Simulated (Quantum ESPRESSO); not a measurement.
**AlAs under uniaxial strain along [100]**

How do the gap, the valleys and the masses of AlAs change under stress along [100]? The cell was relaxed beforehand at this level; its volume lies 3.6 % over that of the starting entry.

Main program and level: Quantum ESPRESSO 7.5; DFT PBE, spin-orbit coupling, plane waves, PseudoDojo fully relativistic norm-conserving pseudopotentials, table fr-pbe-0.4-standard.

Report form: the programs' logs are mostly left out.

## (1) The structure

Symmetry: F-43m, No. 216, cubic system. Conventional cell: a = 5.728 Å, b = 5.728 Å, c = 5.728 Å, α = 90.00°, β = 90.00°, γ = 90.00°. Al has 4 As at 2.48 Å nearest. Nearest to As lie 4 Al at 2.48 Å. Farther neighbours are not listed.

## (2) Ground state

The ground state of the cell from which the strained cells are made.

Contents of scf.in:

```
&CONTROL
  calculation = 'scf'
  prefix      = 'x'
  outdir      = './tmp'
  pseudo_dir  = './pseudo'
  tprnfor     = .true.
  tstress     = .true.
/
&SYSTEM
  ibrav       = 0
  nat         = 2
  ntyp        = 2
  ecutwfc     = 84.0
  occupations = 'fixed'
  nbnd        = 22
  noncolin    = .true.
  lspinorb    = .true.
/
&ELECTRONS
  conv_thr         = 1.0d-12
  mixing_beta      = 0.7
  electron_maxstep = 100
/
ATOMIC_SPECIES
 Al     26.9815  Al.upf
 As     74.9216  As.upf
CELL_PARAMETERS angstrom
     0.000000000    2.864175690    2.864175690
     2.864175690    0.000000000    2.864175690
     2.864175690    2.864175690    0.000000000
ATOMIC_POSITIONS crystal
 Al     0.000000000   0.000000000   0.000000000
 As     0.750000000   0.750000000   0.750000000
K_POINTS automatic
 6 6 6 0 0 0
```

Command:

```bash
$ OMP_NUM_THREADS=1 mpirun -n 4 pw.x -nk 4 -in scf.in > scf.out
```

It took 16 s on 4 MPI ranks of Arm Neoverse V2, shared host; peak memory 0.16 GiB; 66 s of CPU time.

This step gave:

| Item | Value |
| --- | --- |
| free energy | -2949.5672 eV |
| energy per atom | -1474.7836 eV |
| volume per atom | 23.50 Å³ |
| pressure | 0.02700 GPa |
| gap on the ground-state mesh | 1.398 eV |

At this level the gap is 1.40 eV on the k-mesh of the self-consistent run, which can miss the band edges.

## (3) Cell, strain +0 %

The unstrained member of the series.

scf.in, as its differences from that of step 2:

```diff
@@ -13,4 +13,5 @@
   ecutwfc     = 84.0
-  occupations = 'fixed'
-  nbnd        = 22
+  occupations = 'smearing'
+  smearing    = 'gaussian'
+  degauss     = 0.001
   noncolin    = .true.
@@ -19,3 +20,3 @@
 &ELECTRONS
-  conv_thr         = 1.0d-12
+  conv_thr         = 1.0d-10
   mixing_beta      = 0.7
@@ -27,5 +28,5 @@
 CELL_PARAMETERS angstrom
-     0.000000000    2.864175690    2.864175690
-     2.864175690    0.000000000    2.864175690
-     2.864175690    2.864175690    0.000000000
+     0.000000000    2.864462108    2.864557580
+     2.864175690    0.000000000    2.864557580
+     2.864175690    2.864462108    0.000000000
 ATOMIC_POSITIONS crystal
```

The job ended after 47 s (4 MPI ranks; peak memory 0.18 GiB; 3.1 min of CPU time).

The pressure is 0.01 GPa.

The run ends at a pressure of 0.01 GPa.

## (4) Band edges, strain +0 %

The curvature is taken from levels at small steps around each extremum, in 13 directions and at two step lengths.

Contents of bands.in:

```
&CONTROL
  verbosity = 'high'
  calculation = 'bands'
  prefix      = 'x'
  outdir      = './tmp'
  pseudo_dir  = './pseudo'
/
&SYSTEM
  nbnd = 34
  ibrav       = 0
  nat         = 2
  ntyp        = 2
  ecutwfc     = 84.0
  occupations = 'smearing'
  smearing    = 'gaussian'
  degauss     = 0.001
  noncolin    = .true.
  lspinorb    = .true.
/
&ELECTRONS
  diago_full_acc = .true.
  diago_thr_init = 1.0d-9
  conv_thr         = 1.0d-10
  mixing_beta      = 0.7
  electron_maxstep = 100
/
ATOMIC_SPECIES
 Al     26.9815  Al.upf
 As     74.9216  As.upf
CELL_PARAMETERS angstrom
     0.000000000    2.864462108    2.864557580
     2.864175690    0.000000000    2.864557580
     2.864175690    2.864462108    0.000000000
ATOMIC_POSITIONS crystal
 Al     0.000000000   0.000000000   0.000000000
 As     0.750000000   0.750000000   0.750000000
K_POINTS crystal
 212
   0.000000000 -0.500000000 -0.500000000 1
   0.000000000 -0.481766091 -0.481766091 1
   0.018235732 -0.500000000 -0.481764268 1
   0.018236340 -0.481763660 -0.500000000 1
   0.012894610 -0.487106679 -0.474212070 1
  -0.012894610 -0.487106679 -0.500001289 1
   0.012895040 -0.474211640 -0.487106679 1
  -0.012895040 -0.500001719 -0.487106679 1
      [... 204 more points cut here ...]
```

Command:

```bash
$ OMP_NUM_THREADS=1 mpirun -n 4 pw.x -nk 4 -in bands.in > bands.out
```

The job ended after 3.2 min (4 MPI ranks; peak memory 0.09 GiB; 13 min of CPU time).

Principal masses from central differences at 0.008 and 0.03 1/Å; none where several bands meet, where no mass tensor could be fitted or where the gap at the point is too small for a parabola; 0.04 and 0.08 1/Å away from Γ, extrapolated to zero step, since the plane-wave count jumps with k; further search points (duplicates, points on the flank of a listed extremum, points without a mass tensor) are left out. Band extrema:

```csv
band,point,k1,k2,k3,valleys in the zone,degeneracy,E - E_VBM (eV),direct gap there (eV),m1 (m_e),m2 (m_e),m3 (m_e),DOS mass of one valley (m_e),conductivity mass (m_e),non-parabolicity (1/eV)
conduction,"(0,-0.5,-0.5)",0,-0.5,-0.5,3,2,1.398,3.528,0.243,0.243,0.896,0.375,0.321,-
valence,Γ,0,0,0,1,4,0,1.671,-,-,-,-,-,-
```

The gap is 1.398 eV.

## (5) Cell, strain -0.5 %

The strain along the axis is imposed. The two axes across it are adjusted in a few runs until their stresses vanish, with the ions relaxed where symmetry leaves them free; the last run is shown.

The cell differs from the one that the last finished run ended in (α 60.0 → 60.2°; other edges change by under 0.2 %).

scf.in, as its differences from that of step 3:

```diff
@@ -28,5 +28,5 @@
 CELL_PARAMETERS angstrom
-     0.000000000    2.864462108    2.864557580
-     2.864175690    0.000000000    2.864557580
-     2.864175690    2.864462108    0.000000000
+     0.000000000    2.869158610    2.869512449
+     2.849854812    0.000000000    2.869512449
+     2.849854812    2.869158610    0.000000000
 ATOMIC_POSITIONS crystal
```

Command:

```bash
$ OMP_NUM_THREADS=1 mpirun -n 4 pw.x -nk 4 -in scf.in > scf.out
```

Elapsed: 46 s, on 4 MPI ranks; peak memory 0.18 GiB; 3.1 min of CPU time.

With a free strain of +0.17 % and +0.19 %, built into this cell, the stress on the free axes is gone.

## (6) Band edges, strain -0.5 %

Contents of bands.in:

```
&CONTROL
  verbosity = 'high'
  calculation = 'bands'
  prefix      = 'x'
  outdir      = './tmp'
  pseudo_dir  = './pseudo'
/
&SYSTEM
  nbnd = 34
  ibrav       = 0
  nat         = 2
  ntyp        = 2
  ecutwfc     = 84.0
  occupations = 'smearing'
  smearing    = 'gaussian'
  degauss     = 0.001
  noncolin    = .true.
  lspinorb    = .true.
/
&ELECTRONS
  diago_full_acc = .true.
  diago_thr_init = 1.0d-9
  conv_thr         = 1.0d-10
  mixing_beta      = 0.7
  electron_maxstep = 100
/
ATOMIC_SPECIES
 Al     26.9815  Al.upf
 As     74.9216  As.upf
CELL_PARAMETERS angstrom
     0.000000000    2.869158610    2.869512449
     2.849854812    0.000000000    2.869512449
     2.849854812    2.869158610    0.000000000
ATOMIC_POSITIONS crystal
 Al     0.000000000   0.000000000   0.000000000
 As     0.750000000   0.750000000   0.750000000
K_POINTS crystal
 212
   0.000000000  0.500000000  0.500000000 1
   0.000000000  0.518142739  0.518142739 1
   0.018265631  0.500000000  0.518265631 1
   0.018267884  0.518267884  0.500000000 1
   0.012915752  0.512828854  0.525744605 1
  -0.012915752  0.512828854  0.499913102 1
   0.012917344  0.525746198  0.512828854 1
  -0.012917344  0.499911510  0.512828854 1
      [... 204 more points cut here ...]
```

Command:

```bash
$ OMP_NUM_THREADS=1 mpirun -n 4 pw.x -nk 4 -in bands.in > bands.out
```

Elapsed: 3.2 min, on 4 MPI ranks; peak memory 0.1 GiB.

Principal masses from central differences at 0.008 and 0.03 1/Å; none where several bands meet, where no mass tensor could be fitted or where the gap at the point is too small for a parabola; 0.04 and 0.08 1/Å away from Γ, extrapolated to zero step, since the plane-wave count jumps with k; further search points (duplicates, points on the flank of a listed extremum, points without a mass tensor) are left out; none for the valence maximum, since another band lies close below it and the curvature changes within a few kT or between the two step lengths. Band extrema:

```csv
band,point,k1,k2,k3,valleys in the zone,degeneracy,E - E_VBM (eV),direct gap there (eV),m1 (m_e),m2 (m_e),m3 (m_e),DOS mass of one valley (m_e),conductivity mass (m_e),non-parabolicity (1/eV)
conduction,"(0,0.5,0.5)",0,0.5,0.5,1,2,1.363,3.538,0.245,0.245,0.902,0.379,0.324,-
conduction,"(0.5,0,0.5)",0.5,0,0.5,2,2,1.394,3.525,0.241,0.242,0.89,0.373,0.319,-
valence,Γ,0,0,0,1,2,0,1.671,-,-,-,-,-,-
```

The gap is 1.363 eV, -35 meV against the first member of the series.

## (7) Cell, strain +0.5 %

The cell differs from the one that the last finished run ended in (a 4.058 → 4.045 Å, b 4.044 → 4.058 Å, c 4.044 → 4.058 Å, α 60.2 → 59.8°, β 59.9 → 60.1°, γ 59.9 → 60.1°).

scf.in, as its differences from that of step 5:

```diff
@@ -28,5 +28,5 @@
 CELL_PARAMETERS angstrom
-     0.000000000    2.869158610    2.869512449
-     2.849854812    0.000000000    2.869512449
-     2.849854812    2.869158610    0.000000000
+     0.000000000    2.860347829    2.859760563
+     2.878496568    0.000000000    2.859760563
+     2.878496568    2.860347829    0.000000000
 ATOMIC_POSITIONS crystal
```

Command:

```bash
$ OMP_NUM_THREADS=1 mpirun -n 4 pw.x -nk 4 -in scf.in > scf.out
```

Wall time 47 s (4 MPI ranks); peak memory 0.18 GiB.

With a free strain of -0.13 % and -0.15 %, built into this cell, the stress on the free axes is gone.

## (8) Band edges, strain +0.5 %

Contents of bands.in:

```
&CONTROL
  verbosity = 'high'
  calculation = 'bands'
  prefix      = 'x'
  outdir      = './tmp'
  pseudo_dir  = './pseudo'
/
&SYSTEM
  nbnd = 34
  ibrav       = 0
  nat         = 2
  ntyp        = 2
  ecutwfc     = 84.0
  occupations = 'smearing'
  smearing    = 'gaussian'
  degauss     = 0.001
  noncolin    = .true.
  lspinorb    = .true.
/
&ELECTRONS
  diago_full_acc = .true.
  diago_thr_init = 1.0d-9
  conv_thr         = 1.0d-10
  mixing_beta      = 0.7
  electron_maxstep = 100
/
ATOMIC_SPECIES
 Al     26.9815  Al.upf
 As     74.9216  As.upf
CELL_PARAMETERS angstrom
     0.000000000    2.860347829    2.859760563
     2.878496568    0.000000000    2.859760563
     2.878496568    2.860347829    0.000000000
ATOMIC_POSITIONS crystal
 Al     0.000000000   0.000000000   0.000000000
 As     0.750000000   0.750000000   0.750000000
K_POINTS crystal
 212
   0.000000000  0.500000000  0.500000000 1
   0.000000000  0.518325078  0.518325078 1
   0.018209540  0.500000000  0.518209540 1
   0.018205801  0.518205801  0.500000000 1
   0.012876089  0.512957787  0.525833876 1
  -0.012876089  0.512957787  0.500081698 1
   0.012873445  0.525831233  0.512957787 1
  -0.012873445  0.500084342  0.512957787 1
      [... 204 more points cut here ...]
```

Command:

```bash
$ OMP_NUM_THREADS=1 mpirun -n 4 pw.x -nk 4 -in bands.in > bands.out
```

Wall time 3.1 min (4 MPI ranks); peak memory 0.1 GiB.

Principal masses from central differences at 0.008 and 0.03 1/Å; none where several bands meet, where no mass tensor could be fitted or where the gap at the point is too small for a parabola; 0.04 and 0.08 1/Å away from Γ, extrapolated to zero step, since the plane-wave count jumps with k; none for the valence maximum, since another band lies close below it and the curvature changes within a few kT or between the two step lengths. Band extrema:

```csv
band,point,k1,k2,k3,valleys in the zone,degeneracy,E - E_VBM (eV),direct gap there (eV),m1 (m_e),m2 (m_e),m3 (m_e),DOS mass of one valley (m_e),conductivity mass (m_e),non-parabolicity (1/eV)
conduction,"(0,0.5,0.5)",0,0.5,0.5,1,2,1.411,3.519,0.241,0.241,0.891,0.373,0.318,-
conduction,"(0.5,0,0.5)",0.5,0,0.5,1,2,1.381,3.531,0.244,0.245,0.902,0.378,0.323,-
conduction,"(0.5,0.5,0)",0.5,0.5,0,1,2,1.381,3.531,0.244,0.245,0.903,0.378,0.323,-
valence,Γ,0,0,0,1,2,0,1.645,-,-,-,-,-,-
```

The gap is 1.381 eV, -17 meV against the first member of the series.

## (9) Cell, strain -1 %

The cell differs from the one that the last finished run ended in (a 4.045 → 4.064 Å, b 4.058 → 4.037 Å, c 4.058 → 4.037 Å, α 59.8 → 60.4°, β 60.1 → 59.8°, γ 60.1 → 59.8°).

scf.in, as its differences from that of step 7:

```diff
@@ -28,5 +28,5 @@
 CELL_PARAMETERS angstrom
-     0.000000000    2.860347829    2.859760563
-     2.878496568    0.000000000    2.859760563
-     2.878496568    2.860347829    0.000000000
+     0.000000000    2.874072126    2.873787391
+     2.835533933    0.000000000    2.873787391
+     2.835533933    2.874072126    0.000000000
 ATOMIC_POSITIONS crystal
```

Command:

```bash
$ OMP_NUM_THREADS=1 mpirun -n 4 pw.x -nk 4 -in scf.in > scf.out
```

The job ended after 48 s (4 MPI ranks; peak memory 0.18 GiB; 3.2 min of CPU time).

With a free strain of +0.35 % and +0.34 %, built into this cell, the stress on the free axes is gone.

## (10) Band edges, strain -1 %

Contents of bands.in:

```
&CONTROL
  verbosity = 'high'
  calculation = 'bands'
  prefix      = 'x'
  outdir      = './tmp'
  pseudo_dir  = './pseudo'
/
&SYSTEM
  nbnd = 34
  ibrav       = 0
  nat         = 2
  ntyp        = 2
  ecutwfc     = 84.0
  occupations = 'smearing'
  smearing    = 'gaussian'
  degauss     = 0.001
  noncolin    = .true.
  lspinorb    = .true.
/
&ELECTRONS
  diago_full_acc = .true.
  diago_thr_init = 1.0d-9
  conv_thr         = 1.0d-10
  mixing_beta      = 0.7
  electron_maxstep = 100
/
ATOMIC_SPECIES
 Al     26.9815  Al.upf
 As     74.9216  As.upf
CELL_PARAMETERS angstrom
     0.000000000    2.874072126    2.873787391
     2.835533933    0.000000000    2.873787391
     2.835533933    2.874072126    0.000000000
ATOMIC_POSITIONS crystal
 Al     0.000000000   0.000000000   0.000000000
 As     0.750000000   0.750000000   0.750000000
K_POINTS crystal
 212
   0.000000000  0.500000000  0.500000000 1
   0.000000000  0.518051570  0.518051570 1
   0.018296911  0.500000000  0.518296911 1
   0.018295099  0.518295099  0.500000000 1
   0.012937870  0.512764387  0.525702257 1
  -0.012937870  0.512764387  0.499826517 1
   0.012936588  0.525700976  0.512764387 1
  -0.012936588  0.499827799  0.512764387 1
      [... 204 more points cut here ...]
```

Command:

```bash
$ OMP_NUM_THREADS=1 mpirun -n 4 pw.x -nk 4 -in bands.in > bands.out
```

Wall time 3.3 min (4 MPI ranks); peak memory 0.11 GiB.

Principal masses from central differences at 0.008 and 0.03 1/Å; none where several bands meet, where no mass tensor could be fitted or where the gap at the point is too small for a parabola; 0.04 and 0.08 1/Å away from Γ, extrapolated to zero step, since the plane-wave count jumps with k; further search points (duplicates, points on the flank of a listed extremum, points without a mass tensor) are left out; none for the valence maximum, since another band lies close below it and the curvature changes within a few kT or between the two step lengths. Band extrema:

```csv
band,point,k1,k2,k3,valleys in the zone,degeneracy,E - E_VBM (eV),direct gap there (eV),m1 (m_e),m2 (m_e),m3 (m_e),DOS mass of one valley (m_e),conductivity mass (m_e),non-parabolicity (1/eV)
conduction,"(0,0.5,0.5)",0,0.5,0.5,1,2,1.327,3.547,0.247,0.247,0.911,0.382,0.327,-
conduction,"(0.5,0,0.5)",0.5,0,0.5,2,2,1.39,3.521,0.239,0.241,0.883,0.371,0.317,-
valence,Γ,0,0,0,1,2,0,1.672,-,-,-,-,-,-
```

The gap is 1.327 eV, -71 meV against the first member of the series.

## (11) Cell, strain +1 %

The cell differs from the one that the last finished run ended in (a 4.064 → 4.038 Å, b 4.037 → 4.065 Å, c 4.037 → 4.065 Å, α 60.4 → 59.6°, β 59.8 → 60.2°, γ 59.8 → 60.2°).

scf.in, as its differences from that of step 9:

```diff
@@ -28,5 +28,5 @@
 CELL_PARAMETERS angstrom
-     0.000000000    2.874072126    2.873787391
-     2.835533933    0.000000000    2.873787391
-     2.835533933    2.874072126    0.000000000
+     0.000000000    2.855812562    2.855421309
+     2.892817447    0.000000000    2.855421309
+     2.892817447    2.855812562    0.000000000
 ATOMIC_POSITIONS crystal
```

Command:

```bash
$ OMP_NUM_THREADS=1 mpirun -n 4 pw.x -nk 4 -in scf.in > scf.out
```

The job ended after 47 s (4 MPI ranks; peak memory 0.18 GiB; 3.1 min of CPU time).

With a free strain of -0.29 % and -0.31 %, built into this cell, the stress on the free axes is gone.

## (12) Band edges, strain +1 %

Contents of bands.in:

```
&CONTROL
  verbosity = 'high'
  calculation = 'bands'
  prefix      = 'x'
  outdir      = './tmp'
  pseudo_dir  = './pseudo'
/
&SYSTEM
  nbnd = 34
  ibrav       = 0
  nat         = 2
  ntyp        = 2
  ecutwfc     = 84.0
  occupations = 'smearing'
  smearing    = 'gaussian'
  degauss     = 0.001
  noncolin    = .true.
  lspinorb    = .true.
/
&ELECTRONS
  diago_full_acc = .true.
  diago_thr_init = 1.0d-9
  conv_thr         = 1.0d-10
  mixing_beta      = 0.7
  electron_maxstep = 100
/
ATOMIC_SPECIES
 Al     26.9815  Al.upf
 As     74.9216  As.upf
CELL_PARAMETERS angstrom
     0.000000000    2.855812562    2.855421309
     2.892817447    0.000000000    2.855421309
     2.892817447    2.855812562    0.000000000
ATOMIC_POSITIONS crystal
 Al     0.000000000   0.000000000   0.000000000
 As     0.750000000   0.750000000   0.750000000
K_POINTS crystal
 212
   0.000000000  0.500000000  0.500000000 1
   0.000000000  0.518416248  0.518416248 1
   0.018180667  0.500000000  0.518180667 1
   0.018178177  0.518178177  0.500000000 1
   0.012855673  0.513022254  0.525877927 1
  -0.012855673  0.513022254  0.500166581 1
   0.012853912  0.525876166  0.513022254 1
  -0.012853912  0.500168342  0.513022254 1
      [... 204 more points cut here ...]
```

Command:

```bash
$ OMP_NUM_THREADS=1 mpirun -n 4 pw.x -nk 4 -in bands.in > bands.out
```

The job ended after 3.3 min (4 MPI ranks; peak memory 0.11 GiB; 13 min of CPU time).

Principal masses from central differences at 0.008 and 0.03 1/Å; none where several bands meet, where no mass tensor could be fitted or where the gap at the point is too small for a parabola; 0.04 and 0.08 1/Å away from Γ, extrapolated to zero step, since the plane-wave count jumps with k; none for the valence maximum, since another band lies close below it and the curvature changes within a few kT or between the two step lengths. Band extrema:

```csv
band,point,k1,k2,k3,valleys in the zone,degeneracy,E - E_VBM (eV),direct gap there (eV),m1 (m_e),m2 (m_e),m3 (m_e),DOS mass of one valley (m_e),conductivity mass (m_e),non-parabolicity (1/eV)
conduction,"(0,0.5,0.5)",0,0.5,0.5,1,2,1.424,3.51,0.239,0.239,0.887,0.37,0.316,-
conduction,"(0.5,0,0.5)",0.5,0,0.5,1,2,1.363,3.534,0.245,0.247,0.91,0.38,0.325,-
conduction,"(0.5,0.5,0)",0.5,0.5,0,1,2,1.363,3.534,0.245,0.247,0.91,0.38,0.325,-
valence,Γ,0,0,0,1,2,0,1.619,-,-,-,-,-,-
```

The gap is 1.363 eV, -35 meV against the first member of the series.

## (13) Cell, strain -2 %

The cell differs from the one that the last finished run ended in (a 4.038 → 4.078 Å, b 4.065 → 4.024 Å, c 4.065 → 4.024 Å, α 59.6 → 60.9°, β 60.2 → 59.6°, γ 60.2 → 59.6°).

scf.in, as its differences from that of step 11:

```diff
@@ -28,5 +28,5 @@
 CELL_PARAMETERS angstrom
-     0.000000000    2.855812562    2.855421309
-     2.892817447    0.000000000    2.855421309
-     2.892817447    2.855812562    0.000000000
+     0.000000000    2.883790603    2.883113765
+     2.806892176    0.000000000    2.883113765
+     2.806892176    2.883790603    0.000000000
 ATOMIC_POSITIONS crystal
```

Command:

```bash
$ OMP_NUM_THREADS=1 mpirun -n 4 pw.x -nk 4 -in scf.in > scf.out
```

Wall time 48 s (4 MPI ranks); peak memory 0.18 GiB.

With a free strain of +0.69 % and +0.66 %, built into this cell, the stress on the free axes is gone.

(Continued in part 2 of 2.)

[Launcher and loader lines and one remark on files are left out of these logs.]

[Logs are printed without paths, hosts, clocks, repeated set-up lines and the standing remarks that a program may print on its own settings, such as how far it seeks lower states.]

[Hosts, paths, dates, database ids (printed as entryN), source tags and the programs' standing remarks are cut or masked in the printed files.]
